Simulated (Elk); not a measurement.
# Electronic structure of magnetic GdB6

How do the spin channels of GdB6 fill?

Main program and level: Elk 11.2.3 (patched build); PBE with U = 6.00 eV on Gd f; all-electron APW+lo, Dirac cores, scalar-relativistic bands.

## (1) Starting point

The structure is cubic, space group Pm-3m (No. 221). Conventional cell: a = 4.112 Å, b = 4.112 Å, c = 4.112 Å, α = 90.00°, β = 90.00°, γ = 90.00°. Gd has 24 B at 3.03 Å nearest. Nearest to B lie 6 B at 1.70 to 2.41 Å and 4 Gd at 3.03 Å. Farther neighbours are not listed.

## (2) The magnetic state

Bands and densities of states are read from a converged potential, so the magnetic state comes first.

This is the lowest of the starts that converged (ferro +).

The last three numbers of an atom's line are a seed field in its sphere. It points against the wanted moment and shrinks by the factor reducebf each loop.

The input, elk.in:

```
tasks
  0

xctype
  20

rgkmax
  7.0

nempty
  8

swidth
  0.001837

reducebf
  0.6

epsengy
  1e-05

maxscl
  100

lmaxi
  3

lmaxo
  10

lmaxapw
  10

spinpol
  .true.

sppath
  './'

avec
  7.77055382446 0.00000000000 0.00000000000
  0.00000000000 7.77055382446 0.00000000000
  0.00000000000 0.00000000000 7.77055382446

atoms
  2
  'Gd.in'
  1
  0.0000000000 0.0000000000 0.0000000000   0.000000 0.000000 -0.500000
  'B.in'
  6
  0.2070000000 0.5000000000 0.5000000000   0.000000 0.000000 0.000000
  0.5000000000 0.2070000000 0.5000000000   0.000000 0.000000 0.000000
  0.7930000000 0.5000000000 0.5000000000   0.000000 0.000000 0.000000
  0.5000000000 0.7930000000 0.5000000000   0.000000 0.000000 0.000000
  0.5000000000 0.5000000000 0.2070000000   0.000000 0.000000 0.000000
  0.5000000000 0.5000000000 0.7930000000   0.000000 0.000000 0.000000

ngridk
  8 8 8

dft+u
  1 1
  1 3 0.220496 0.000000
```

Command:

```console
OMP_NUM_THREADS=4 elk
```

Numbers of over 12 decimals in the logs are rounded to 6 here.

What it wrote:

```text
Warning(init1): few empty states an atom for a second variation :    8.000000000
 they are its basis, with spin, DFT+U, afieldc (12 by default), in Hartree-Fock and RDMFT; 30 and more for pressures
Warning(gndstate): core states of species 2 leak from the muffin-tin :   0.3158302444E-03

--- INFO.OUT ---
┌─────────────────────────┐
│ Elk code version 11.2.3 │
└─────────────────────────┘

All units are atomic (Hartree, Bohr, etc.)

┌─────────────────────────────────────────────────┐
│ Ground-state run starting from atomic densities │
└─────────────────────────────────────────────────┘

Lattice vectors :
   7.770553824       0.000000000       0.000000000
   0.000000000       7.770553824       0.000000000
   0.000000000       0.000000000       7.770553824

Species : 1 (Gd)
 parameters loaded from : Gd.in
 name : gadolinium
 nuclear charge    :   -64.00000000
 electronic charge :    64.00000000
 atomic mass :    286649.2145
 muffin-tin radius :    2.800000000
 number of radial points in muffin-tin :   1393
 inner part over the whole radius :   0.9992705866E-02
 number on inner part of muffin-tin    :    998
 approximate nuclear radius :   0.9600684756E-04
 number of mesh points to nuclear radius :    511
 atomic positions (lattice), magnetic fields (Cartesian) :
  1 :   0.00000000  0.00000000  0.00000000    0.00000000  0.00000000 -0.50000000

Species : 2 (B)
 parameters loaded from : B.in
 name : boron
 nuclear charge    :   -5.000000000
 electronic charge :    5.000000000
 atomic mass :    19707.24742
 muffin-tin radius :    1.583504642
 number of radial points in muffin-tin :    593
 inner part over the whole radius :   0.9878837429E-02
 number on inner part of muffin-tin    :    403
 approximate nuclear radius :   0.4534157419E-04
 number of mesh points to nuclear radius :    163
 atomic positions (lattice), magnetic fields (Cartesian) :
  1 :   0.20700000  0.50000000  0.50000000    0.00000000  0.00000000  0.00000000
  2 :   0.50000000  0.20700000  0.50000000    0.00000000  0.00000000  0.00000000
  3 :  -0.20700000  0.50000000  0.50000000    0.00000000  0.00000000  0.00000000
  4 :   0.50000000 -0.20700000  0.50000000    0.00000000  0.00000000  0.00000000
  5 :   0.50000000  0.50000000  0.20700000    0.00000000  0.00000000  0.00000000
  6 :   0.50000000  0.50000000 -0.20700000    0.00000000  0.00000000  0.00000000

Total number of atoms per unit cell :    7
Total muffin-tin volume :    191.7448178
 ratio of muffin-tin to unit cell volume :   0.4086652559

Spin treatment :
 spin-polarised
 global magnetic field (Cartesian) :    0.000000000       0.000000000       0.000000000
 collinear magnetisation in z-direction

Number of Bravais lattice symmetries :   48
Number of crystal symmetries         :   48
Crystal has inversion symmetry
Real symmetric eigensolver will be used

k-point grid :      8     8     8
k-point offset :    0.000000000       0.000000000       0.000000000
k-point set is reduced with full crystal symmetry group
Total number of k-points :       35

Muffin-tin radius times maximum |G+k| :    7.000000000
 using average radius
Maximum |G+k| for APW functions       :    3.983406964
Maximum (1/2)|G+k|²                   :    7.933765520
Maximum |G| for potential and density :    12.00000000
Constant for pseudocharge density :    8
 order of it for each species :   15  15
 order of it for pair densities of each species (exact exchange by exxq0 0: 19) :   15   7
Radial integration step length :    1

G-vector grid sizes :     30    30    30
Number of G-vectors :    13613

Maximum angular momentum used for
 APW functions            :   10
 outer part of muffin-tin :   10
 inner part of muffin-tin :    3

Number of empty states         :     56
Total number of valence states :    150
Total number of core states    :     58

Third-order local-orbitals added for an l without core states : T
Total number of local-orbitals :     76

Exchange-correlation functional :     20     0     0
 Perdew-Burke-Ernzerhof, Phys. Rev. Lett. 77, 3865 (1996)
 gradient requirement :    1
 generalised gradient approximation (GGA)

DFT+U calculation
 fully localised limit (FLL)
 see Phys. Rev. B 52, R5467 (1995)
 species : 1 (Gd), l = 3, U =   0.22049600, J =   0.00000000

Smearing type :    3
 Fermi-Dirac
Smearing width :   0.1837000000E-02
Effective electronic temperature (K) :    580.0787206

Mixing type :    3
 Broyden mixing, J. Phys. A: Math. Gen. 17, L317 (1984)

Kohn-Sham potential initialised from atomic data

┌──────────────────────────────┐
│ Self-consistent loop started │
└──────────────────────────────┘

┌─────────────────┐
│ Loop number : 1 │
└─────────────────┘

Energies :
 Fermi                       :     0.257068
 sum of occupied eigenvalues :     -7019.4432521538
 electron kinetic            :      12445.168767714
 core electron kinetic       :      12219.575904505
 Coulomb                     :     -23601.412795756
 Coulomb potential           :     -19118.419649945
 nuclear-nuclear             :     -942.56842584541
 electron-nuclear            :     -26212.637013043
 Hartree                     :      3553.7926431331
 Madelung                    :     -14042.202970783
 xc potential                :     -345.61793114778
 xc effective B-field        :    -0.672737
 external B-field            :      0.000000
 exchange                    :     -270.41876084616
 correlation                 :     -4.692412
 DFT+U                       :     0.757521
 electron entropic           :    -0.38478474008921E-03
 total energy                :     -11430.598064143
 (external B-field energy excluded from total)

Density of states at Fermi energy :    37.43307600
 (states/Hartree/unit cell)

Estimated indirect band gap :   0.2608847278E-02
 from k-point 21 to k-point 10
Estimated direct band gap   :   0.3245750632E-02
 at k-point 10

Charges :
 core                        :    58.00000000
 valence                     :    36.00000000
 interstitial                :    9.435790946
 muffin-tins (core leakage)
  species : 1 (Gd)
   atom 1                    :    61.17840491     (  0.1000513622E-04)
  species : 2 (B)
   atom 1                    :    3.897634024     (  0.3123168497E-03)
   atom 2                    :    3.897634024     (  0.3123168497E-03)
   atom 3                    :    3.897634024     (  0.3123168497E-03)
   atom 4                    :    3.897634024     (  0.3123168497E-03)
   atom 5                    :    3.897634024     (  0.3123168497E-03)
   atom 6                    :    3.897634024     (  0.3123168497E-03)
 total in muffin-tins        :    84.56420905
 total calculated charge     :    93.99811612
 total charge                :    94.00000000
 error                       :   0.1883877841E-02

Moments :
 interstitial                :   0.3323656490E-01
 muffin-tins
  species : 1 (Gd)
   atom 1                    :    6.945474418
  species : 2 (B)
   atom 1                    :  -0.3928204634E-02
   atom 2                    :  -0.3928204634E-02
   atom 3                    :  -0.3928204634E-02
   atom 4                    :  -0.3928204634E-02
   atom 5                    :  -0.3928204634E-02
   atom 6                    :  -0.3928204634E-02
 total in muffin-tins        :    6.921905190
 total moment                :    6.955141755

[... earlier loops left out ...]

┌──────────────────┐
│ Loop number : 20 │
└──────────────────┘

Energies :
 Fermi                       :     0.370340
 sum of occupied eigenvalues :     -7015.1946701874
 electron kinetic            :      12449.091402816
 core electron kinetic       :      12219.505846862
 Coulomb                     :     -23604.578389373
 Coulomb potential           :     -19105.353625536
 nuclear-nuclear             :     -942.56842584541
 electron-nuclear            :     -26232.042763795
 Hartree                     :      3570.0328002671
 Madelung                    :     -14051.901576605
 xc potential                :     -358.24339140178
 xc effective B-field        :    -0.689055
 external B-field            :      0.000000
 exchange                    :     -270.31101701823
 correlation                 :     -4.719223
 DFT+U                       :     0.770693
 electron entropic           :    -0.18751262630186E-03
 total energy                :     -11429.746721704
 (external B-field energy excluded from total)

Density of states at Fermi energy :    16.56622342
 (states/Hartree/unit cell)

Estimated indirect band gap :   0.4125720103E-02
 from k-point 6 to k-point 10
Estimated direct band gap   :   0.9171997627E-02
 at k-point 6

Charges :
 core                        :    58.00000000
 valence                     :    36.00000000
 interstitial                :    10.04152034
 muffin-tins (core leakage)
  species : 1 (Gd)
   atom 1                    :    61.84815356     (  0.9680988683E-05)
  species : 2 (B)
   atom 1                    :    3.685054349     (  0.3158302444E-03)
   atom 2                    :    3.685054349     (  0.3158302444E-03)
   atom 3                    :    3.685054349     (  0.3158302444E-03)
   atom 4                    :    3.685054349     (  0.3158302444E-03)
   atom 5                    :    3.685054349     (  0.3158302444E-03)
   atom 6                    :    3.685054349     (  0.3158302444E-03)
 total in muffin-tins        :    83.95847966
 total calculated charge     :    93.99809682
 total charge                :    94.00000000
 error                       :   0.1903183847E-02

Moments :
 interstitial                :   0.4521525413E-01
 muffin-tins
  species : 1 (Gd)
   atom 1                    :    7.062901367
  species : 2 (B)
   atom 1                    :  -0.8047183098E-02
   atom 2                    :  -0.8047183098E-02
   atom 3                    :  -0.8047183098E-02
   atom 4                    :  -0.8047183098E-02
   atom 5                    :  -0.8047183098E-02
   atom 6                    :  -0.8047183098E-02
 total in muffin-tins        :    7.014618268
 total moment                :    7.059833523

┌──────────────────────────────┐
│ Self-consistent loop stopped │
└──────────────────────────────┘

Warning : core states of species 2 leak from the muffin-tin :   0.3158302444E-03

Wrote STATE.OUT
```

It took 11 min on 4 threads of Arm Neoverse V1, shared host; peak memory 0.76 GiB; 44 min of CPU time.

Spin moment in the muffin-tin sphere by atom:

| atom | spin moment in the muffin-tin sphere (μB) |
| --- | --- |
| Gd1 | 7.06 |
| B2 | -0.01 |
| B3 | -0.01 |
| B4 | -0.01 |
| B5 | -0.01 |
| B6 | -0.01 |
| B7 | -0.01 |

Read from the output:

```
density of states at the Fermi level : 0.6088 states/eV/cell
moment between the spheres           : 0.04521 μB
magnetization                        : 7.060 μB
final state                          : ferromagnetic
```

## (3) Levels along a path and on the mesh

The potential is kept. Point names follow a standard table for this cell's lattice and can differ from other conventions. The density of states is interpolated from the levels on the mesh (so its value at the Fermi level can differ from the smeared one of the ground-state run), and the bands are solved anew along a path of special points.

Changes to elk.in since step 2:

```diff
@@ -1,3 +1,7 @@
 tasks
-  0
+  10
+  20
+  15
+  33
+  73
 
@@ -48,3 +52,3 @@
   1
-  0.0000000000 0.0000000000 0.0000000000   0.000000 0.000000 -0.500000
+  0.0000000000 0.0000000000 0.0000000000   0.000000 0.000000 -0.000500
   'B.in'
@@ -64 +68,22 @@
   1 3 0.220496 0.000000
+
+wplot
+  300 60 1
+  -0.35000 0.25000
+
+plot1d
+  7 84
+  0.00000000 0.00000000 0.00000000
+  0.00000000 0.50000000 0.00000000
+  0.50000000 0.50000000 0.00000000
+  0.00000000 0.00000000 0.00000000
+  0.50000000 0.50000000 0.50000000
+  0.00000000 0.50000000 0.00000000
+  0.50000000 0.50000000 0.50000000
+
+plot3d
+  0 0 0
+  1 0 0
+  0 1 0
+  0 0 1
+  21 21 21
```

Command:

```console
OMP_NUM_THREADS=4 elk
```

What it wrote:

```text
┌─────────────────────────────────┐
│ Elk code version 11.2.3 started │
└─────────────────────────────────┘

Info(readinput): the functional depends on the density's gradient
 muffin-tin radial points multiplied by    2.00000
 (not where nrmtscf is given)

┌───────────────────┐
│ Current task : 10 │
└───────────────────┘
Info(checkmt): changed muffin-tin radius of species 2 (B) from   1.8000 to   1.5835

Info(writedos):
 Total density of states written to TDOS.OUT

 Partial density of states written to PDOS_Sss_Aaaaa.OUT
 for all species and atoms

 Spin-quantisation axis :    0.000000000       0.000000000       1.000000000

 Eigenvalues of a random matrix symmetrised with the site
 symmetries in the Yₗₘ basis written to ELMIREP.OUT for all
 species and atoms. Degenerate eigenvalues correspond to
 irreducible representations of each site symmetry group

 Interstitial density of states written to IDOS.OUT

 Fermi energy is at zero in plots

 DOS units are states/Hartree/unit cell

┌───────────────────┐
│ Current task : 20 │
└───────────────────┘

Info(bandstr):
 Band structure plot written to BAND.OUT

 Fermi energy is at zero in plot

 Vertex location lines written to BANDLINES.OUT

┌───────────────────┐
│ Current task : 15 │
└───────────────────┘

Warning(init1): few empty states an atom for a second variation :    8.000000000
 they are its basis, with spin, DFT+U, afieldc (12 by default), in Hartree-Fock and RDMFT; 30 and more for pressures

Info(writelsj):
 muffin-tin L, S and J expectation values written to LSJ.OUT

┌───────────────────┐
│ Current task : 33 │
└───────────────────┘

Info(rhoplot): 3D density plot written to RHO3D.OUT

┌───────────────────┐
│ Current task : 73 │
└───────────────────┘

Info(vecplot):
 3D magnetisation density written to MAG3D.OUT

┌──────────────────┐
│ Elk code stopped │
└──────────────────┘
```

It took 4.2 min on 4 threads; peak memory 1.4 GiB; 14 min of CPU time.

The electronic bands at the labelled points (eV, zero at the Fermi level; # counts the bands kept):

| point | #10 | #11 | #12 | #13 | #14 | #29 | #30 | #31 |
| --- | --- | --- | --- | --- | --- | --- | --- | --- |
| Γ | 0.87 | 0.87 | 1.35 | 1.35 | 1.36 | 0.65 | 0.65 | 0.65 |
| 0.45 of the way | -1.31 | 1.35 | 1.72 | 1.72 | 2.24 | -1.06 | 1.25 | 1.25 |
| X | -1.78 | 1.04 | 1.04 | 1.36 | 1.95 | -1.87 | 1.41 | 1.52 |
| 0.45 of the way | -1.23 | 1.20 | 2.30 | 2.35 | 2.64 | -0.94 | 1.12 | 1.58 |
| M | 1.65 | 1.67 | 1.67 | 2.27 | 2.45 | 1.04 | 1.04 | 1.59 |
| halfway | -0.23 | 0.12 | 1.73 | 1.88 | 3.19 | 0.06 | 0.22 | 1.52 |
| Γ | 0.87 | 0.87 | 1.35 | 1.35 | 1.36 | 0.65 | 0.65 | 0.65 |
| halfway | 0.95 | 0.95 | 2.27 | 2.46 | 2.46 | 1.13 | 1.13 | 1.24 |
| R | 2.66 | 2.77 | 2.77 | 3.13 | 3.13 | 1.30 | 1.52 | 1.52 |
| halfway | 0.42 | 1.87 | 2.13 | 2.44 | 3.10 | 0.60 | 1.44 | 1.50 |
| X | -1.78 | 1.04 | 1.04 | 1.36 | 1.95 | -1.87 | 1.41 | 1.52 |
| 0.47 of the way | 0.14 | 1.76 | 2.07 | 2.44 | 3.07 | 0.36 | 1.43 | 1.50 |
| R | 2.66 | 2.77 | 2.77 | 3.13 | 3.13 | 1.30 | 1.52 | 1.52 |

The density of states has structure finer than the step of the table below, so its rows give means over 0.5 eV, whole bins alone (the curve runs from -9.52 to 6.75 eV). Peaks (eV: height): up -4.41: 2.35, 2.12: 2.87, 2.88: 2.50, 4.08: 2.10; down 1.58: 26.4; Gd1 f down 1.58: 25.2; B2 p up -5.50: 0.117, -4.41: 0.154, -3.32: 0.152, 5.77: 0.107.

Table of density of states by energy, zero at the Fermi level; means over each step; values in states/eV/cell:

| energy (eV) | up | down | Gd1 f up | Gd1 f down | B2 p up | B2 p down |
| --- | --- | --- | --- | --- | --- | --- |
| -9.0 | 0.996 | 0.881 | 0.202 | 0.00149 | 0.0301 | 0.0326 |
| -8.5 | 0.903 | 0.892 | 0.0463 | 0.00184 | 0.0364 | 0.0381 |
| -8.0 | 0.519 | 0.483 | 0.0140 | 0.00112 | 0.0239 | 0.0230 |
| -7.5 | 0.342 | 0.300 | 0.00315 | 5.0e-4 | 0.0193 | 0.0172 |
| -7.0 | 0.599 | 0.601 | 0.00334 | 9.0e-4 | 0.0348 | 0.0354 |
| -6.5 | 0.652 | 0.598 | 0.00283 | 0.00110 | 0.0372 | 0.0348 |
| -6.0 | 1.12 | 1.15 | 0.00679 | 0.00357 | 0.0613 | 0.0640 |
| -5.5 | 1.52 | 1.44 | 0.00887 | 0.00538 | 0.0863 | 0.0844 |
| -5.0 | 0.940 | 0.894 | 0.00379 | 0.00289 | 0.0571 | 0.0552 |
| -4.5 | 2.04 | 2.15 | 0.0144 | 0.0130 | 0.131 | 0.142 |
| -4.0 | 1.04 | 1.03 | 0.00730 | 0.00784 | 0.0721 | 0.0720 |
| -3.5 | 1.77 | 1.88 | 0.0106 | 0.0143 | 0.141 | 0.151 |
| -3.0 | 1.46 | 1.45 | 0.00816 | 0.0126 | 0.128 | 0.128 |
| -2.5 | 0.529 | 0.493 | 0.00408 | 0.00727 | 0.0394 | 0.0372 |
| -2.0 | 0.0847 | 0.0526 | 7.1e-4 | 9.2e-4 | 0.00404 | 0.00325 |
| -1.5 | 0.174 | 0.134 | 0.00146 | 0.00347 | 0.00556 | 0.00500 |
| -1.0 | 0.243 | 0.198 | 0.00219 | 0.00817 | 0.00696 | 0.00600 |
| -0.5 | 0.393 | 0.305 | 0.00349 | 0.0202 | 0.0114 | 0.00910 |
| 0.0 | 0.403 | 0.482 | 0.00352 | 0.0534 | 0.0114 | 0.0141 |
| 0.5 | 0.531 | 0.570 | 0.00507 | 0.147 | 0.0136 | 0.0142 |
| 1.0 | 0.991 | 1.61 | 0.00769 | 0.854 | 0.0237 | 0.0257 |
| 1.5 | 1.24 | 11.4 | 0.00734 | 10.6 | 0.0225 | 0.0226 |
| 2.0 | 2.49 | 2.41 | 0.00878 | 1.49 | 0.0349 | 0.0235 |
| 2.5 | 2.17 | 1.94 | 0.00679 | 0.310 | 0.0370 | 0.0314 |
| 3.0 | 1.73 | 2.40 | 0.00808 | 0.106 | 0.0410 | 0.0348 |
| 3.5 | 0.940 | 2.55 | 0.00722 | 0.0679 | 0.0269 | 0.0517 |
| 4.0 | 1.84 | 1.05 | 0.0147 | 0.0317 | 0.0593 | 0.0256 |
| 4.5 | 1.24 | 1.87 | 0.0135 | 0.0366 | 0.0479 | 0.0563 |
| 5.0 | 1.09 | 1.48 | 0.0105 | 0.0301 | 0.0496 | 0.0516 |
| 5.5 | 1.34 | 1.14 | 0.0103 | 0.0192 | 0.0636 | 0.0495 |
| 6.0 | 1.16 | 1.65 | 0.0140 | 0.0208 | 0.0558 | 0.0780 |

## (4) Outcome

| Quantity | Value |
| --- | --- |
| state | ferromagnetic |
| largest moment | 7.06 μB |

**Reading.** Right at the Fermi level (the table gives means over its steps) the density of states is 0.42 states/eV a cell for spin up and 0.50 for spin down. The state is the lowest of the starts that converged; no opposed start was among them. These are Kohn–Sham levels without spin–orbit coupling. The f shell is half filled, so the spin-only picture is fair.

[Logs and program files are shortened in this print: banners, set-up blocks, solver, clock and traceback lines can be left out without a mark of their own.]

[Logs are printed without paths, hosts, clocks, repeated set-up lines and the standing remarks that a program may print on its own settings, such as how far it seeks lower states.]

[Hosts, paths, dates, database ids (printed as entryN), source tags and the programs' standing remarks are cut or masked in the printed files.]

[Where a cell is said to come from a database of computed structures, the database is the Materials Project.]
